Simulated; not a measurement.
A series of runs on LaGaO3 (R-3c).

```yaml
crystal:
  lattice:
    - [2.77145, 1.60010, 4.47760]
    - [-2.77145, 1.60010, 4.47760]
    - [0.00000, -3.20019, 4.47760]
  atoms:
    - { symbol: La, position: [0.25000, 0.25000, 0.25000] }
    - { symbol: La, position: [0.75000, 0.75000, 0.75000] }
    - { symbol: Ga, position: [0.00000, 0.00000, 0.00000] }
    - { symbol: Ga, position: [0.50000, 0.50000, 0.50000] }
    - { symbol: O, position: [0.80480, 0.69520, 0.25000] }
    - { symbol: O, position: [0.25000, 0.80480, 0.69520] }
    - { symbol: O, position: [0.69520, 0.25000, 0.80480] }
    - { symbol: O, position: [0.19520, 0.30480, 0.75000] }
    - { symbol: O, position: [0.75000, 0.19520, 0.30480] }
    - { symbol: O, position: [0.30480, 0.75000, 0.19520] }
```

The cell and positions come from the Crystallography Open Database and are kept as given unless a step says otherwise. Spin-orbit coupling is left out unless a run names it.

G0W0 on r2SCAN, 4×4×4 mesh, hard PAW files, bands and screening cutoff raised together. Program: an electronic-structure code.

| run | 1000 / bands | G0W0 gap (eV) |
| --- | --- | --- |
| 2053 bands, 380 eV | 0.4871 | 5.742 |
| 1250 bands, 270 eV | 0.8 | 5.704 |
| 362 bands, 110 eV | 2.762 | 5.605 |

Q: Fit the values against 1000 / bands by a straight line and predict the withheld run, 758 bands, 190 eV (1000 / bands = 1.319). How good is the prediction?

Least squares: the means are x = 1.35 and y = 5.684 eV; Σ(x − x̄)(y − ȳ) = -0.1721 and Σ(x − x̄)² = 3.042, so the slope is -0.05658.

G0W0: 5.760 −0.0566 x eV, with an r.m.s. residual of 0.008 eV. It predicts 5.685 eV; the run gave 5.665 eV, a miss of −0.020 eV, 15 % of the range of the series.

With all rows in place the slope between neighbours lies between -0.1221 and -0.04146, so the series is no line and its intercept is not to be trusted; the two rows nearest to it give 5.801 eV.

Limits: not at the basis limit; f levels unsure; no spin-orbit coupling.

[Paths, hosts, dates, memory and timing lines, banners, echoed tables and standing remarks are left out of the program output.]

Measured cost of this study's runs, whether or not they are used above (G0W0, r2SCAN, LaGaO3, 10 atoms, k-mesh 4×4×4, cutoff 1300 eV, contour deformation), all on 1 × NVIDIA H100 80GB HBM3 (shared by up to 3 runs) with 4 threads of AMD EPYC 7R13 (Zen 3), shared host:

| empty bands | screening cutoff | wall time |
| --- | --- | --- |
| 312 | 110 eV | 69 s |
| 708 | 190 eV | 2 min |
| 1200 | 270 eV | 3.7 min |
| 2003 | 380 eV | 7 min |

[Logs are printed without paths, hosts, clocks, repeated set-up lines and the standing remarks that a program may print on its own settings, such as how far it seeks lower states.]

[Runs of the session that timed out or met a known fault of the program may be left out.]

[Cells called generated may have been cut or substituted from an entry of the Crystallography Open Database or the Materials Project.]

[Hosts, paths, dates, database ids (printed as entryN), source tags and the programs' standing remarks are cut or masked in the printed files.]
